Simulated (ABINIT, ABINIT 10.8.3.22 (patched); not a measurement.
## A GW chain in ABINIT: BeS (F-43m)

Aim: the G0W0 gap of BeS (F-43m) on PBE, step by step.

Program: ABINIT 10.8.3.22 (patched build). Level of theory: PBE and many-body steps on it, plane waves. Results are calculated unless marked as measured.

Most raw output is cut from this account.

The database entry behind the starting cell differs from later determinations by our own check (0.1 to 0.3 % short, probably kX units), so it need not match the best structure at ambient conditions.

## Step 1: The starting structure

Symmetry: F-43m, No. 216, cubic system. The conventional cell has a = 4.850 Å, b = 4.850 Å, c = 4.850 Å, α = 90.00°, β = 90.00°, γ = 90.00°. Nearest to Be lie 4 S at 2.10 Å. S has 4 Be at 2.10 Å nearest. Farther neighbours and most contacts between anions are not listed.

Coordinates:

```cif
data_structure
_symmetry_space_group_name_H-M 'P 1'
_symmetry_Int_Tables_number 1
_cell_length_a 3.4295
_cell_length_b 3.4295
_cell_length_c 3.4295
_cell_angle_alpha 60.000
_cell_angle_beta 60.000
_cell_angle_gamma 60.000
_cell_volume 28.52
loop_
_atom_site_label
_atom_site_type_symbol
_atom_site_fract_x
_atom_site_fract_y
_atom_site_fract_z
_atom_site_occupancy
Be1 Be 0.00000 0.00000 0.00000 1
S2 S 0.25000 0.25000 0.25000 1
```

The cell and positions come from the Crystallography Open Database and are kept as given unless a step says otherwise.

## Step 2: Ground state

This step: ABINIT 10.8.3.22 (patched build); DFT, PBE, plane waves, norm-conserving pseudopotentials.

The ground-state density comes first.

File run.abi:

```
acell 3*1.0 Angstrom
rprim 
  0.000000000000 2.425000000000 2.425000000000
  2.425000000000 0.000000000000 2.425000000000
  2.425000000000 2.425000000000 -0.000000000000
ntypat 2
znucl 4 16
natom 2
typat 1 2
xred 
  0.000000000000 0.000000000000 0.000000000000
  0.250000000000 0.250000000000 0.250000000000
pp_dirpath "pseudos"
pseudos "Be.upf, S.upf"
ecut 38
ngkpt 8 8 8
nshiftk 1
shiftk 0 0 0
kptopt 1
chksymbreak 0
nband 10
occopt 1
tolvrs 1e-10
nstep 60
prtwf 0
optforces 0
optstress 0
indata_prefix "in"
outdata_prefix "out"
tmpdata_prefix "tmp"
```

Run with:

```
> abinit run.abi > log
```

The job ended after 21 s (1 MPI rank of Intel Xeon Platinum 8375C at 2.90GHz (Ice Lake), shared host; peak memory 0.08 GiB).

Numbers from this step:

* total energy: -682.1872 eV
* gap: 3.114 eV
* k of the valence top: 0, 0, 0
* k of the conduction bottom: 0.5, 0.5, 0
* least direct gap: 5.664 eV

The gap is indirect, with the least direct gap 2.55 eV higher.

## Step 3: Bands along the symmetry lines

Levels along a band path, at the cheap level, show where the edges lie and whether the meshes to come will hold them.

File run.abi:

```
acell 3*1.0 Angstrom
rprim 
  0.000000000000 2.425000000000 2.425000000000
  2.425000000000 0.000000000000 2.425000000000
  2.425000000000 2.425000000000 -0.000000000000
ntypat 2
znucl 4 16
natom 2
typat 1 2
xred 
  0.000000000000 0.000000000000 0.000000000000
  0.250000000000 0.250000000000 0.250000000000
pp_dirpath "pseudos"
pseudos "Be.upf, S.upf"
ecut 38
iscf -2
irdden 1
kptopt 0
nkpt 50
kpt 
  0.00000000 0.00000000 0.00000000
  -0.06250000 -0.06250000 0.00000000
  -0.12500000 -0.12500000 0.00000000
  -0.18750000 -0.18750000 0.00000000
  -0.25000000 -0.25000000 0.00000000
  -0.31250000 -0.31250000 0.00000000
  -0.37500000 -0.37500000 0.00000000
  -0.43750000 -0.43750000 0.00000000
  -0.50000000 -0.50000000 0.00000000
  -0.48437500 -0.48437500 0.03125000
  -0.46875000 -0.46875000 0.06250000
  -0.45312500 -0.45312500 0.09375000
  -0.43750000 -0.43750000 0.12500000
  -0.42187500 -0.42187500 0.15625000
  -0.40625000 -0.40625000 0.18750000
  -0.39062500 -0.39062500 0.21875000
  -0.37500000 -0.37500000 0.25000000
  -0.37500000 0.00000000 0.37500000
  -0.32812500 0.00000000 0.32812500
  -0.28125000 0.00000000 0.28125000
  -0.23437500 0.00000000 0.23437500
  -0.18750000 0.00000000 0.18750000
  -0.14062500 0.00000000 0.14062500
  -0.09375000 0.00000000 0.09375000
  -0.04687500 0.00000000 0.04687500
  0.00000000 0.00000000 0.00000000
  0.00000000 0.00000000 0.06250000
  0.00000000 0.00000000 0.12500000
  0.00000000 0.00000000 0.18750000
  0.00000000 0.00000000 0.25000000
  0.00000000 0.00000000 0.31250000
  0.00000000 0.00000000 0.37500000
  0.00000000 0.00000000 0.43750000
  -0.00000000 -0.00000000 0.50000000
  -0.06250000 -0.03125000 0.46875000
  -0.12500000 -0.06250000 0.43750000
  -0.18750000 -0.09375000 0.40625000
  -0.25000000 -0.12500000 0.37500000
  -0.31250000 -0.15625000 0.34375000
  -0.37500000 -0.18750000 0.31250000
  -0.43750000 -0.21875000 0.28125000
  -0.50000000 -0.25000000 0.25000000
  -0.50000000 -0.28125000 0.21875000
  -0.50000000 -0.31250000 0.18750000
  -0.50000000 -0.34375000 0.15625000
  -0.50000000 -0.37500000 0.12500000
  -0.50000000 -0.40625000 0.09375000
  -0.50000000 -0.43750000 0.06250000
  -0.50000000 -0.46875000 0.03125000
  -0.50000000 -0.50000000 0.00000000
istwfk *1
nband 12
nbdbuf 2
tolwfr 1e-08
nstep 40
prtwf 0
prtvol 0
indata_prefix "in"
outdata_prefix "out"
tmpdata_prefix "tmp"
```

Run with:

```
> abinit run.abi > log
```

The job ended after 18 s (1 MPI rank; peak memory 0.08 GiB).

Numbers from this step:

```
gap                        : 3.114 eV
k of the valence top       : 0, 0, 0
k of the conduction bottom : -0.5, -0.5, 0
least direct gap           : 5.655 eV
```

The gap is 3.114 eV, as in the run before at this level.

The electronic bands at the labelled points (eV, zero at the top of the highest filled band; v1 is the highest filled band, c1 the lowest empty one):

| point | v4 | v3 | v2 | v1 | c1 | c2 | c3 | c4 |
| --- | --- | --- | --- | --- | --- | --- | --- | --- |
| Γ | -13.69 | 0.00 | 0.00 | 0.00 | 5.66 | 5.66 | 5.66 | 5.89 |
| halfway | -12.80 | -2.73 | -1.61 | -1.61 | 4.45 | 6.60 | 8.69 | 8.69 |
| X | -11.54 | -5.01 | -2.64 | -2.64 | 3.11 | 4.92 | 12.74 | 12.74 |
| halfway | -11.53 | -4.89 | -3.19 | -2.52 | 3.64 | 5.54 | 11.99 | 12.28 |
| U | -11.55 | -4.55 | -4.09 | -2.19 | 4.36 | 7.50 | 10.53 | 11.34 |
| jump to K | -11.55 | -4.55 | -4.09 | -2.19 | 4.36 | 7.50 | 10.53 | 11.34 |
| halfway | -12.73 | -3.52 | -2.14 | -0.59 | 6.32 | 6.89 | 7.23 | 8.66 |
| Γ | -13.69 | 0.00 | 0.00 | 0.00 | 5.66 | 5.66 | 5.66 | 5.89 |
| halfway | -13.02 | -3.30 | -0.60 | -0.60 | 5.56 | 6.56 | 6.56 | 9.27 |
| L | -12.08 | -5.78 | -1.03 | -1.03 | 5.48 | 6.55 | 6.55 | 11.22 |
| halfway | -11.81 | -5.25 | -2.77 | -1.84 | 6.09 | 6.58 | 9.11 | 10.48 |
| W | -11.49 | -4.24 | -3.86 | -3.34 | 6.46 | 8.08 | 8.44 | 8.84 |
| halfway | -11.51 | -4.77 | -3.12 | -3.02 | 4.35 | 5.95 | 11.09 | 11.35 |
| X | -11.54 | -5.01 | -2.64 | -2.64 | 3.11 | 4.92 | 12.74 | 12.74 |

## Step 4: Empty states on the mesh, 4×4×4 mesh, 34 bands

The sums over transitions need many empty states on a uniform mesh; this step solves for them.

File run.abi:

```
acell 3*1.0 Angstrom
rprim 
  0.000000000000 2.425000000000 2.425000000000
  2.425000000000 0.000000000000 2.425000000000
  2.425000000000 2.425000000000 -0.000000000000
ntypat 2
znucl 4 16
natom 2
typat 1 2
xred 
  0.000000000000 0.000000000000 0.000000000000
  0.250000000000 0.250000000000 0.250000000000
pp_dirpath "pseudos"
pseudos "Be.upf, S.upf"
ecut 38
ngkpt 4 4 4
nshiftk 1
shiftk 0 0 0
kptopt 1
chksymbreak 0
iscf -2
irdden 1
istwfk *1
nband 34
nbdbuf 4
tolwfr 1e-09
nstep 60
prtvol 0
indata_prefix "in"
outdata_prefix "out"
tmpdata_prefix "tmp"
```

Run with:

```
> abinit run.abi > log
```

The job ended after 14 s (1 MPI rank; peak memory 0.07 GiB).

Numbers from this step:

```
gap                                                           : 3.114 eV
k of the valence top                                          : 0, 0, 0
k of the conduction bottom                                    : 0.5, 0.5, 0
least direct gap                                              : 5.664 eV
k points computed                                             : 8
lowest point of the top converged band, above the valence top : 42.64 eV
```

On this mesh the gap is 3.114 eV.

## Step 5: Screening, 4×4×4 mesh, 30 bands, screening to 119.7 eV

The RPA dielectric matrix is built and inverted for each q.

This step: RPA screening on PBE, plane waves, norm-conserving pseudopotentials.

Changes to run.abi since step 4:

```diff
@@ -20,10 +20,11 @@
 chksymbreak 0
-iscf -2
-irdden 1
 istwfk *1
-nband 34
-nbdbuf 4
-tolwfr 1e-09
-nstep 60
-prtvol 0
+occopt 1
+irdwfk 1
+optdriver 3
+nband 30
+ecuteps 4.4
+inclvkb 2
+awtr 1
+symchi 1
 indata_prefix "in"
```

Run with:

```
> abinit run.abi > log
```

Elapsed: 10 s, on 1 MPI rank; peak memory 0.12 GiB.

This step gave:

```yaml
eps_infinity_with_local_fields_on_this_mesh_along_the_program_s_q_direction: 5.734
the_same_without_local_fields: 6.632
plasma_frequency: 21.99 eV
plane_waves_in_the_screening_matrix: 65
```

Local fields lower ε∞ by 14 %. On a Γ-centred mesh this coarse the value itself is usually too large, while a short band sum pulls it down.

## Step 6: Self-energy, 4×4×4 mesh, 30 bands, screening to 119.7 eV

The self-energy is evaluated for the states that the input lists, and the levels follow from it, in one-shot runs by the linearised quasiparticle equation.

This step: G0W0 on PBE, plane waves, norm-conserving pseudopotentials.

Changes to run.abi since step 5:

```diff
@@ -23,8 +23,17 @@
 irdwfk 1
-optdriver 3
+optdriver 4
 nband 30
+gwcalctyp 0
+ecutsigx 38
+symsigma 1
+nkptgw 2
+kptgw 
+  0.0000000000 0.0000000000 0.0000000000
+  0.5000000000 0.5000000000 0.0000000000
+bdgw 
+  3 8
+  4 7
 ecuteps 4.4
-inclvkb 2
-awtr 1
-symchi 1
+irdscr 1
+ppmodel 1
 indata_prefix "in"
```

Run with:

```
> abinit run.abi > log
```

Elapsed: 4.3 s, on 1 MPI rank; peak memory 0.12 GiB.

This step gave:

| Property | Result |
| --- | --- |
| G0W0 gap on the points computed | 4.372 eV |
| starting gap on the mesh | 3.114 eV |
| k of the valence top | 0, 0, 0 |
| k of the conduction bottom | 0.5, 0.5, 0 |
| Z at the valence top | 0.799 |
| Z at the conduction bottom | 0.827 |
| least direct G0W0 gap on the computed points | 7.229 eV |

The gap on the mesh goes from 3.11 eV to 4.37 eV, a correction of +1.26 eV.

Limits: finite bands, cutoff and mesh; coarse k mesh. v1 is the top filled band, c1 the lowest empty one. Levels before and after the correction, in eV, zero at the valence-band top of each column:

|  | conduction bottom | valence top |
| --- | --- | --- |
| Kohn-Sham | 3.11 | 0.00 |
| G0W0 | 4.37 | 0.00 |

|  | level | energy (eV) |
| --- | --- | --- |
| Kohn-Sham | Γ v3-v1 | 0.000 |
| Kohn-Sham | Γ c1-c3 | 5.664 |
| Kohn-Sham | (0.5 0.5 0) v2-v1 | -2.638 |
| Kohn-Sham | (0.5 0.5 0) c1 | 3.114 |
| Kohn-Sham | (0.5 0.5 0) c2 | 4.918 |
| G0W0 | Γ v3-v1 | 0.000 |
| G0W0 | Γ c1-c3 | 7.448 |
| G0W0 | (0.5 0.5 0) v2-v1 | -2.857 |
| G0W0 | (0.5 0.5 0) c1 | 4.372 |
| G0W0 | (0.5 0.5 0) c2 | 6.466 |

## Step 7: Where the time went

Times are wall times on 1 MPI rank of Intel Xeon Platinum 8375C at 2.90GHz (Ice Lake), shared host, good to a factor of about two.

| step | time | share | memory (GiB) |
| --- | --- | --- | --- |
| ground state | 21 s | 32 % | 0.08 |
| bands along the symmetry lines | 18 s | 27 % | 0.08 |
| empty states on the mesh | 14 s | 21 % | 0.07 |
| screening | 10 s | 15 % | 0.12 |
| self-energy | 4.3 s | 6 % | 0.12 |

## Step 8: Summary of results

```yaml
pbe_gap: 3.11 eV, indirect
g0w0_gap_on_the_mesh: 4.37 eV
gw_settings: 4×4×4 mesh, 30 bands, screening to 119.7 eV, Godby-Needs plasmon pole
known_limits: not at the basis limit; coarse k mesh
```

**Reading.** G0W0 moves the gap on the mesh from 3.11 eV to 4.37 eV (+1.26 eV), with Z of 0.80 and 0.83 at the edges. Local fields lower the RPA ε∞ on this mesh from 6.63 to 5.73; a Γ-centred mesh this coarse tends to raise both, most where the direct gap is narrow, while a short band sum lowers them. Only 2 of the mesh's irreducible points were corrected, so a valley elsewhere could overtake. Bands and cutoff are finite, so the gap is not at the basis limit. The miss can reach some tenths of an eV and take either sign; the mesh is an error of its own. In the G0W0 run levels were corrected at 2 k points alone, so a gap called «on the mesh» is the least over those, and an edge elsewhere would be missed. The 4×4×4 mesh is coarse for this cell, which bears on the long-range parts of exchange and screening.

[Paths, hosts, dates, memory and timing lines, banners, echoed tables and standing remarks are left out of the program output.]

[Logs are printed without paths, hosts, clocks, repeated set-up lines and the standing remarks that a program may print on its own settings, such as how far it seeks lower states.]

[Runs of the session that timed out or met a known fault of the program may be left out.]

[Hosts, paths, dates, database ids (printed as entryN), source tags and the programs' standing remarks are cut or masked in the printed files.]

[G0W0 gaps are taken among the corrected bands and points alone; a level outside them can change the order at an edge.]

[Where the unnamed code stands beside ABINIT at settings called matched, ABINIT's density can come from a denser mesh and the files from another edition; pairs whose starting gaps differed by over 0.03 eV were left out, so agreement reads better than it is.]
